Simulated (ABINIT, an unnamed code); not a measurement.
# Quasiparticle gap of KZnF3 (Pm-3m) in ABINIT, part 2 of 3

How does a plane-wave GW calculation on KZnF3 (Pm-3m) run from the first input to the gap?

ABINIT 10.8.3.22 (patched build); LDA and many-body steps on it, plane waves. Known limits of the many-body steps: not at the basis limit; d shell near the gap, gap tends to lie low; coarse k mesh.

So far. Step 2 (Ground state): The gap is indirect, with the least direct gap 1.70 eV higher.

### Step 3. Bands along the symmetry lines

Level of this step: DFT, LDA, plane waves, norm-conserving pseudopotentials (ABINIT).

Levels along a band path, at the cheap level, show where the edges lie and whether the meshes to come will hold them.

run.abi

```
acell 3*1.0 Angstrom
rprim 
  4.050000000000 0.000000000000 0.000000000000
  0.000000000000 4.050000000000 0.000000000000
  0.000000000000 0.000000000000 4.050000000000
ntypat 3
znucl 19 30 9
natom 5
typat 1 2 3 3 3
xred 
  0.000000000000 0.000000000000 0.000000000000
  0.500000000000 0.500000000000 0.500000000000
  0.500000000000 0.500000000000 0.000000000000
  0.000000000000 0.500000000000 0.500000000000
  0.500000000000 0.000000000000 0.500000000000
pp_dirpath "pseudos"
pseudos "K.upf, Zn.upf, F.upf"
ecut 36
iscf -2
irdden 1
kptopt 0
nkpt 50
kpt 
  0.00000000 0.00000000 0.00000000
  0.00000000 0.06250000 0.00000000
  0.00000000 0.12500000 0.00000000
  0.00000000 0.18750000 0.00000000
  0.00000000 0.25000000 0.00000000
  0.00000000 0.31250000 0.00000000
  0.00000000 0.37500000 0.00000000
  0.00000000 0.43750000 0.00000000
  0.00000000 0.50000000 0.00000000
  0.06250000 0.50000000 0.00000000
  0.12500000 0.50000000 0.00000000
  0.18750000 0.50000000 0.00000000
  0.25000000 0.50000000 0.00000000
  0.31250000 0.50000000 0.00000000
  0.37500000 0.50000000 0.00000000
  0.43750000 0.50000000 0.00000000
  0.50000000 0.50000000 0.00000000
  0.43750000 0.43750000 0.00000000
  0.37500000 0.37500000 0.00000000
  0.31250000 0.31250000 0.00000000
  0.25000000 0.25000000 0.00000000
  0.18750000 0.18750000 0.00000000
  0.12500000 0.12500000 0.00000000
  0.06250000 0.06250000 0.00000000
  0.00000000 0.00000000 0.00000000
  0.06250000 0.06250000 0.06250000
  0.12500000 0.12500000 0.12500000
  0.18750000 0.18750000 0.18750000
  0.25000000 0.25000000 0.25000000
  0.31250000 0.31250000 0.31250000
  0.37500000 0.37500000 0.37500000
  0.43750000 0.43750000 0.43750000
  0.50000000 0.50000000 0.50000000
  0.43750000 0.50000000 0.43750000
  0.37500000 0.50000000 0.37500000
  0.31250000 0.50000000 0.31250000
  0.25000000 0.50000000 0.25000000
  0.18750000 0.50000000 0.18750000
  0.12500000 0.50000000 0.12500000
  0.06250000 0.50000000 0.06250000
  0.00000000 0.50000000 0.00000000
  0.50000000 0.50000000 0.50000000
  0.50000000 0.50000000 0.43750000
  0.50000000 0.50000000 0.37500000
  0.50000000 0.50000000 0.31250000
  0.50000000 0.50000000 0.25000000
  0.50000000 0.50000000 0.18750000
  0.50000000 0.50000000 0.12500000
  0.50000000 0.50000000 0.06250000
  0.50000000 0.50000000 0.00000000
istwfk *1
nband 32
nbdbuf 2
tolwfr 1e-08
nstep 40
prtwf 0
prtvol 0
indata_prefix "in"
outdata_prefix "out"
tmpdata_prefix "tmp"
```

Started as:

```
$ abinit run.abi > log
```

Numbers of over 12 decimals in the logs are rounded to 6 here.

The log of the run:

```text
.Version 10.8.3.22 of ABINIT. v10.8.2 released Aug 2026.

 Symmetries : space group Pm -3 m (#221); Bravais cP (primitive cubic)
[... echo of the input left out ...]
== DATASET  1 ==================================================================
-   mpi_nproc: 1, omp_nthreads: -1 (-1 if OMP is not activated)

--- !DatasetInfo
iteration_state: {dtset: 1, }
dimensions: {natom: 5, nkpt: 50, mband: 32, nsppol: 1, nspinor: 1, nspden: 1, mpw: 4680, }
cutoff_energies: {ecut:  36.0, pawecutdg:  -1.0, }
electrons: {nelect:   5.00000000E+01, charge:   0.00000000E+00, occopt:   1.00000000E+00, tsmear:   1.00000000E-02, }

 Real(R)+Recip(G) space primitive vectors, cartesian coordinates (Bohr,Bohr^-1):
 R(1)=  7.6533908  0.0000000  0.0000000  G(1)=  0.1306610  0.0000000  0.0000000
 R(2)=  0.0000000  7.6533908  0.0000000  G(2)=  0.0000000  0.1306610  0.0000000
 R(3)=  0.0000000  0.0000000  7.6533908  G(3)=  0.0000000  0.0000000  0.1306610
 Unit cell volume ucvol=  4.4829270E+02 bohr^3
 Angles (23,13,12)=  9.00000000E+01  9.00000000E+01  9.00000000E+01 degrees

 getcut: wavevector=  0.0000  0.0000  0.0000  ngfft=  45  45  45
         ecut(hartree)=     36.000   => boxcut(ratio)=   2.12854

--- Pseudopotential description ------------------------------------------------
- K Generated using ONCVPSP code by D. R. Hamann
- 19.00000   9.00000  180309                  znucl, zion, pspdat
12 -1012 2 -1 2170                            pspcod,pspxc,lmax,lloc,mmax
     nproj     2     2     2
  pspatm : epsatm=    8.21740868
         --- l  ekb(1:nproj) -->
             0   10.940065    0.829722
             1    4.437415    0.568178
             2   -3.386874   -1.066382
 pspatm: atomic psp has been read  and splines computed

- Zn Generated using ONCVPSP code by D. R. Hamann
- 30.00000  20.00000  180309                  znucl, zion, pspdat
12 -1012 2 -1 1296                            pspcod,pspxc,lmax,lloc,mmax
     nproj     2     2     2
  pspatm : epsatm=   26.73031766
         --- l  ekb(1:nproj) -->
[...]
pspatm: atomic psp has been read  and splines computed

- F Generated using ONCVPSP code by D. R. Hamann
-  9.00000   7.00000  201202                  znucl, zion, pspdat
12 -1012 2 -1 824                             pspcod,pspxc,lmax,lloc,mmax
     nproj     2     2     1
  pspatm : epsatm=    4.94580260
         --- l  ekb(1:nproj) -->
[...]
2   -2.364936
 pspatm: atomic psp has been read  and splines computed

--------------------------------------------------------------------------------

================================================================================
 prteigrs : about to open file out_EIG
 Non-SCF case, kpt    1 (  0.00000  0.00000  0.00000), residuals and eigenvalues=
  2.14E-09  3.57E-09  5.53E-09  7.03E-09  9.67E-09  7.64E-09  1.85E-09  4.55E-09
[...]
Non-SCF case, kpt   49 (  0.50000  0.50000  0.06250), residuals and eigenvalues=
[...]
4.8280E-01  4.8293E-01
 Non-SCF case, kpt   50 (  0.50000  0.50000  0.00000), residuals and eigenvalues=
[...]
-2.2606E-02 -2.2606E-02 -1.7788E-02 -4.7223E-03 -4.7223E-03  9.1371E-03
  5.7907E-02  3.5169E-01  4.2658E-01  4.2658E-01  4.2727E-01  4.7872E-01
  4.7873E-01  4.8613E-01

--- !ResultsGS
iteration_state: {dtset: 1, }
comment   : Summary of ground state results
lattice_vectors:
- [  7.6533908,   0.0000000,   0.0000000, ]
- [  0.0000000,   7.6533908,   0.0000000, ]
- [  0.0000000,   0.0000000,   7.6533908, ]
lattice_lengths: [   7.65339,    7.65339,    7.65339, ]
lattice_angles: [ 90.000,  90.000,  90.000, ] # degrees, (23, 13, 12)
lattice_volume:   4.4829270E+02
convergence: {deltae:  0.000E+00, res2:  0.000E+00, residm:  9.994E-09, diffor:  0.000E+00, }
etotal    :  -3.12792339E+02
entropy   :   0.00000000E+00
fermie    :   5.79883345E-02
cartesian_stress_tensor: null
pressure_GPa: null
xred      :
- [  0.0000E+00,   0.0000E+00,   0.0000E+00,  K]
- [  5.0000E-01,   5.0000E-01,   5.0000E-01, Zn]
- [  5.0000E-01,   5.0000E-01,   0.0000E+00,  F]
- [  0.0000E+00,   5.0000E-01,   5.0000E-01,  F]
- [  5.0000E-01,   0.0000E+00,   5.0000E-01,  F]
cartesian_forces: null
force_length_stats: {min: null, max: null, mean: null, }

 Integrated electronic density in atomic spheres:
 ------------------------------------------------
 Atom  Sphere_radius  Integrated_density
[...]
================================================================================

 ----iterations are completed or convergence reached----

 Mean square residual over all n,k,spin=   53.423E-10; max=  99.936E-10
 reduced coordinates (array xred) for    5 atoms
[...]
0.000000000000      0.500000000000      0.500000000000
       0.500000000000      0.000000000000      0.500000000000

 cartesian coordinates (angstrom) at end:
    1      0.000000     0.000000     0.000000
    2      2.025000     2.025000     2.025000
    3      2.025000     2.025000     0.000000
    4      0.000000     2.025000     2.025000
    5      2.025000     0.000000     2.025000
 length scales=  1.889726125908  1.889726125908  1.889726125908 bohr
              =  1.000000000000  1.000000000000  1.000000000000 angstroms
 prteigrs : about to open file out_EIG
 Eigenvalues (hartree) for nkpt=  50  k points:
 kpt#   1, nband= 32, wtk=  1.00000, kpt=  0.0000  0.0000  0.0000 (reduced coord)
[...]
kpt#   2, nband= 32, wtk=  1.00000, kpt=  0.0000  0.0625  0.0000 (reduced coord)
[...]
kpt#   3, nband= 32, wtk=  1.00000, kpt=  0.0000  0.1250  0.0000 (reduced coord)
[...]
kpt#  49, nband= 32, wtk=  1.00000, kpt=  0.5000  0.5000  0.0625 (reduced coord)
[...]
kpt#  50, nband= 32, wtk=  1.00000, kpt=  0.5000  0.5000  0.0000 (reduced coord)
[...]
-0.07461   -0.03679   -0.02261   -0.02261   -0.01779   -0.00472   -0.00472    0.00914
   0.05791    0.35169    0.42658    0.42658    0.42727    0.47872    0.47873    0.48613

== END DATASET(S) ==============================================================
================================================================================

 -outvars: echo values of variables after computation  --------
            nband          32
             nkpt          50
          spgroup         221
 [... the other variables as echoed above ...]

 Calculation completed.
```

Numbers from this step:

| Item | Value |
| --- | --- |
| gap | 3.736 eV |
| k of the valence top | 0.5, 0.5, 0.5 |
| k of the conduction bottom | 0, 0, 0 |
| least direct gap | 5.433 eV |

The gap is 3.736 eV, as in the run before at this level.

The electronic bands at the labelled points (eV, zero at the top of the highest filled band):

```csv
point,band 22,band 23,band 24,band 25,band 26,band 27,band 28,band 29
Γ,-1.90,-1.70,-1.70,-1.70,3.74,8.63,8.63,9.20
halfway,-1.87,-1.77,-1.67,-1.67,4.87,8.83,9.10,9.97
X,-1.88,-1.63,-1.60,-1.60,6.52,8.18,9.61,11.07
halfway,-1.79,-1.66,-1.51,-0.64,7.09,8.79,10.10,10.63
M,-1.71,-1.71,-1.33,0.00,7.99,10.03,10.03,10.05
halfway,-1.79,-1.72,-1.70,-0.99,5.71,9.27,9.63,10.21
Γ,-1.90,-1.70,-1.70,-1.70,3.74,8.63,8.63,9.20
halfway,-1.89,-1.61,-1.03,-1.03,6.33,9.71,9.71,10.31
R,-1.31,-1.31,0.00,0.00,8.37,8.37,8.37,10.13
halfway,-1.60,-1.47,-1.10,-0.51,7.46,8.92,9.76,10.64
X,-1.88,-1.63,-1.60,-1.60,6.52,8.18,9.61,11.07
jump to R,-1.31,-1.31,0.00,0.00,8.37,8.37,8.37,10.13
halfway,-1.56,-1.32,-0.95,0.00,8.15,9.02,9.02,10.76
M,-1.71,-1.71,-1.33,0.00,7.99,10.03,10.03,10.05
```

### Step 4. Empty states on the mesh, 2×2×2 mesh, 61 bands

The sums over transitions need many empty states on a uniform mesh; this step solves for them.

run.abi

```
acell 3*1.0 Angstrom
rprim 
  4.050000000000 0.000000000000 0.000000000000
  0.000000000000 4.050000000000 0.000000000000
  0.000000000000 0.000000000000 4.050000000000
ntypat 3
znucl 19 30 9
natom 5
typat 1 2 3 3 3
xred 
  0.000000000000 0.000000000000 0.000000000000
  0.500000000000 0.500000000000 0.500000000000
  0.500000000000 0.500000000000 0.000000000000
  0.000000000000 0.500000000000 0.500000000000
  0.500000000000 0.000000000000 0.500000000000
pp_dirpath "pseudos"
pseudos "K.upf, Zn.upf, F.upf"
ecut 36
ngkpt 2 2 2
nshiftk 1
shiftk 0 0 0
kptopt 1
chksymbreak 0
iscf -2
irdden 1
istwfk *1
nband 61
nbdbuf 4
tolwfr 1e-09
nstep 60
prtvol 0
indata_prefix "in"
outdata_prefix "out"
tmpdata_prefix "tmp"
```

Started as:

```
$ abinit run.abi > log
```

The log of the run:

```text
.Version 10.8.3.22 of ABINIT. v10.8.2 released Aug 2026.

 Symmetries : space group Pm -3 m (#221); Bravais cP (primitive cubic)
[... echo of the input left out ...]
== DATASET  1 ==================================================================
-   mpi_nproc: 1, omp_nthreads: -1 (-1 if OMP is not activated)

--- !DatasetInfo
iteration_state: {dtset: 1, }
dimensions: {natom: 5, nkpt: 4, mband: 61, nsppol: 1, nspinor: 1, nspden: 1, mpw: 4680, }
cutoff_energies: {ecut:  36.0, pawecutdg:  -1.0, }
electrons: {nelect:   5.00000000E+01, charge:   0.00000000E+00, occopt:   1.00000000E+00, tsmear:   1.00000000E-02, }

 Real(R)+Recip(G) space primitive vectors, cartesian coordinates (Bohr,Bohr^-1):
 R(1)=  7.6533908  0.0000000  0.0000000  G(1)=  0.1306610  0.0000000  0.0000000
 R(2)=  0.0000000  7.6533908  0.0000000  G(2)=  0.0000000  0.1306610  0.0000000
 R(3)=  0.0000000  0.0000000  7.6533908  G(3)=  0.0000000  0.0000000  0.1306610
 Unit cell volume ucvol=  4.4829270E+02 bohr^3
 Angles (23,13,12)=  9.00000000E+01  9.00000000E+01  9.00000000E+01 degrees

 getcut: wavevector=  0.0000  0.0000  0.0000  ngfft=  45  45  45
         ecut(hartree)=     36.000   => boxcut(ratio)=   2.12854

--- Pseudopotential description ------------------------------------------------
- K Generated using ONCVPSP code by D. R. Hamann
- 19.00000   9.00000  180309                  znucl, zion, pspdat
12 -1012 2 -1 2170                            pspcod,pspxc,lmax,lloc,mmax
     nproj     2     2     2
  pspatm : epsatm=    8.21740868
         --- l  ekb(1:nproj) -->
             0   10.940065    0.829722
             1    4.437415    0.568178
             2   -3.386874   -1.066382
 pspatm: atomic psp has been read  and splines computed

- Zn Generated using ONCVPSP code by D. R. Hamann
- 30.00000  20.00000  180309                  znucl, zion, pspdat
12 -1012 2 -1 1296                            pspcod,pspxc,lmax,lloc,mmax
     nproj     2     2     2
  pspatm : epsatm=   26.73031766
         --- l  ekb(1:nproj) -->
[...]
pspatm: atomic psp has been read  and splines computed

- F Generated using ONCVPSP code by D. R. Hamann
-  9.00000   7.00000  201202                  znucl, zion, pspdat
12 -1012 2 -1 824                             pspcod,pspxc,lmax,lloc,mmax
     nproj     2     2     1
  pspatm : epsatm=    4.94580260
         --- l  ekb(1:nproj) -->
[...]
2   -2.364936
 pspatm: atomic psp has been read  and splines computed

--------------------------------------------------------------------------------

================================================================================
 prteigrs : about to open file out_EIG
 Non-SCF case, kpt    1 (  0.00000  0.00000  0.00000), residuals and eigenvalues=
  3.57E-10  3.15E-10  3.33E-10  4.58E-10  4.51E-10  5.98E-10  5.22E-11  3.85E-10
  1.35E-10  1.76E-10  4.42E-10  1.49E-10  3.67E-10  5.79E-10  3.28E-10  4.33E-10
  3.98E-10  4.42E-10  4.14E-10  2.87E-10  4.78E-10  3.84E-10  2.00E-10  1.86E-10
[...]
5.42E-10  1.84E-10  7.81E-10  1.30E-04  2.68E-04
 -4.4103E+00 -2.7429E+00 -2.7429E+00 -2.7429E+00 -9.1364E-01 -7.1437E-01
 -6.8987E-01 -6.8987E-01 -3.1435E-01 -3.1435E-01 -3.1435E-01 -9.1184E-02
 -9.1184E-02 -9.1184E-02 -7.2252E-02 -7.2252E-02 -7.2252E-02 -5.9117E-02
[...]
1.1155E+00  1.1155E+00  1.1177E+00  1.1177E+00  1.1177E+00  1.1793E+00
  1.1793E+00  1.2670E+00  1.2670E+00  1.2829E+00  1.3170E+00  1.5037E+00
  1.5069E+00
 prteigrs : prtvol=0 or 1, do not print more k-points.

--- !ResultsGS
iteration_state: {dtset: 1, }
comment   : Summary of ground state results
lattice_vectors:
- [  7.6533908,   0.0000000,   0.0000000, ]
- [  0.0000000,   7.6533908,   0.0000000, ]
- [  0.0000000,   0.0000000,   7.6533908, ]
lattice_lengths: [   7.65339,    7.65339,    7.65339, ]
lattice_angles: [ 90.000,  90.000,  90.000, ] # degrees, (23, 13, 12)
lattice_volume:   4.4829270E+02
convergence: {deltae:  0.000E+00, res2:  0.000E+00, residm:  9.936E-10, diffor:  0.000E+00, }
etotal    :  -3.12792339E+02
entropy   :   0.00000000E+00
fermie    :   5.79883345E-02
cartesian_stress_tensor: null
pressure_GPa: null
xred      :
- [  0.0000E+00,   0.0000E+00,   0.0000E+00,  K]
- [  5.0000E-01,   5.0000E-01,   5.0000E-01, Zn]
- [  5.0000E-01,   5.0000E-01,   0.0000E+00,  F]
- [  0.0000E+00,   5.0000E-01,   5.0000E-01,  F]
- [  5.0000E-01,   0.0000E+00,   5.0000E-01,  F]
cartesian_forces: null
force_length_stats: {min: null, max: null, mean: null, }

 Integrated electronic density in atomic spheres:
 ------------------------------------------------
 Atom  Sphere_radius  Integrated_density
[...]
================================================================================

 ----iterations are completed or convergence reached----

 Mean square residual over all n,k,spin=   43.786E-11; max=  99.359E-11
 reduced coordinates (array xred) for    5 atoms
[...]
0.000000000000      0.500000000000      0.500000000000
       0.500000000000      0.000000000000      0.500000000000

 cartesian coordinates (angstrom) at end:
    1      0.000000     0.000000     0.000000
    2      2.025000     2.025000     2.025000
    3      2.025000     2.025000     0.000000
    4      0.000000     2.025000     2.025000
    5      2.025000     0.000000     2.025000
 length scales=  1.889726125908  1.889726125908  1.889726125908 bohr
              =  1.000000000000  1.000000000000  1.000000000000 angstroms
 prteigrs : about to open file out_EIG
 Eigenvalues (hartree) for nkpt=   4  k points:
 kpt#   1, nband= 61, wtk=  0.12500, kpt=  0.0000  0.0000  0.0000 (reduced coord)
[...]
0.85031    0.85031    0.85031    0.88546    0.88546    0.88546    0.94014    1.11554
   1.11554    1.11554    1.11770    1.11770    1.11770    1.17929    1.17929    1.26703
   1.26703    1.28290    1.31699    1.50370    1.50691
 prteigrs : prtvol=0 or 1, do not print more k-points.

== END DATASET(S) ==============================================================
================================================================================

 -outvars: echo values of variables after computation  --------
            nband          61
             nkpt           4
          spgroup         221
 [... the other variables as echoed above ...]

 Calculation completed.
```

Numbers from this step:

* gap: 3.736 eV
* k of the valence top: 0.5, 0.5, 0.5
* k of the conduction bottom: 0, 0, 0
* least direct gap: 5.433 eV
* k points computed: 4
* lowest point of the top converged band, above the valence top: 30.83 eV

On this mesh the gap is 3.736 eV.

### Step 5. Screening, 2×2×2 mesh, 57 bands, screening to 98 eV

The RPA dielectric matrix is built and inverted for each q.

This step: RPA screening on LDA, plane waves, norm-conserving pseudopotentials.

run.abi: that of step 4 with these lines changed.

```diff
@@ -23,10 +23,11 @@
 chksymbreak 0
-iscf -2
-irdden 1
 istwfk *1
-nband 61
-nbdbuf 4
-tolwfr 1e-09
-nstep 60
-prtvol 0
+occopt 1
+irdwfk 1
+optdriver 3
+nband 57
+ecuteps 3.6
+inclvkb 2
+awtr 1
+symchi 1
 indata_prefix "in"
```

Started as:

```
$ abinit run.abi > log
```

The log of the run:

```text
.Version 10.8.3.22 of ABINIT. v10.8.2 released Aug 2026.

 Symmetries : space group Pm -3 m (#221); Bravais cP (primitive cubic)
[... echo of the input left out ...]
== DATASET  1 ==================================================================
-   mpi_nproc: 1, omp_nthreads: -1 (-1 if OMP is not activated)

--- !DatasetInfo
iteration_state: {dtset: 1, }
dimensions: {natom: 5, nkpt: 4, mband: 57, nsppol: 1, nspinor: 1, nspden: 1, mpw: 4680, }
cutoff_energies: {ecut:  36.0, pawecutdg:  -1.0, }
electrons: {nelect:   5.00000000E+01, charge:   0.00000000E+00, occopt:   1.00000000E+00, tsmear:   1.00000000E-02, }

 SCREENING: Calculation of the susceptibility and dielectric matrices

 Based on a program developped by R.W. Godby, V. Olevano, G. Onida, and L. Reining.
 Incorporated in ABINIT by V. Olevano, G.-M. Rignanese, and M. Torrent.
.Using double precision arithmetic ; gwpc =  8

[... cell and pseudopotentials left out ...]
--------------------------------------------------------------------------------

 ==== K-mesh for the wavefunctions ====
 Number of points in the irreducible wedge :     4
[... list of points left out ...]
 Together with 48 symmetry operations and time-reversal symmetry
 yields     8 points in the full Brillouin Zone.

 ==== Q-mesh for the screening function ====
 Number of points in the irreducible wedge :     4
[... list of points left out ...]
 Together with 48 symmetry operations and time-reversal symmetry
 yields     8 points in the full Brillouin Zone.

 setmesh: FFT mesh size selected  =    27x   27x   27
          total number of points  =        19683

 vcoul_init : cutoff-mode = AUXILIARY_FUNCTION
 q-points for optical limit:   1
     1)      0.000010    0.000020    0.000030

- screening: taking advantage of time-reversal symmetry
- Maximum band index for partially occupied states nbvw = 25
- Remaining bands to be divided among processors   nbcw = 32
- Number of bands treated by each node ~32

 Number of electrons calculated from density =   50.0000; Expected =   50.0000
 average of density, n =  0.111534
 r_s =    1.2887
 omega_plasma =   32.2151 [eV]

 calculating chi0 at frequencies [eV] :
  1    0.000000E+00    0.000000E+00
  2    0.000000E+00    3.221512E+01

--------------------------------------------------------------------------------
  q-point number  1        q = ( 0.000000, 0.000000, 0.000000) [r.l.u.]
--------------------------------------------------------------------------------
[... chi0 elements left out ...]
 For q-point:  0.000010 0.000020 0.000030
  dielectric constant =   2.3740
  dielectric constant without local fields =   2.4898

  Average fulfillment of the sum rule on Im[epsilon] for q-point    1 :     20.92  [%]
[... wings left out ...]
  q-point number  2        q = ( 0.500000, 0.000000, 0.000000) [r.l.u.]
--------------------------------------------------------------------------------
[... chi0 elements left out ...]
  Average fulfillment of the sum rule on Im[epsilon] for q-point    2 :     27.16  [%]

 [... 2 further q-points ...]
```

Numbers from this step:

| Quantity | Value |
| --- | --- |
| ε∞ with local fields, on this mesh, along the program's q direction | 2.374 |
| the same without local fields | 2.490 |
| plasma frequency | 32.22 eV |
| plane waves in the screening matrix | 147 |

Local fields lower ε∞ by 5 %. On a Γ-centred mesh this coarse the value itself is usually too large, while a short band sum pulls it down.

[end of part 2 of 3]

[Paths, hosts, dates, memory and timing lines, banners, echoed tables and standing remarks are left out of the program output.]

[Logs are printed without paths, hosts, clocks, repeated set-up lines and the standing remarks that a program may print on its own settings, such as how far it seeks lower states.]

[Runs of the session that timed out or met a known fault of the program may be left out.]

[Hosts, paths, dates, database ids (printed as entryN), source tags and the programs' standing remarks are cut or masked in the printed files.]

[G0W0 gaps are taken among the corrected bands and points alone; a level outside them can change the order at an edge.]

[Where the unnamed code stands beside ABINIT at settings called matched, ABINIT's density can come from a denser mesh and the files from another edition; pairs whose starting gaps differed by over 0.03 eV were left out, so agreement reads better than it is.]
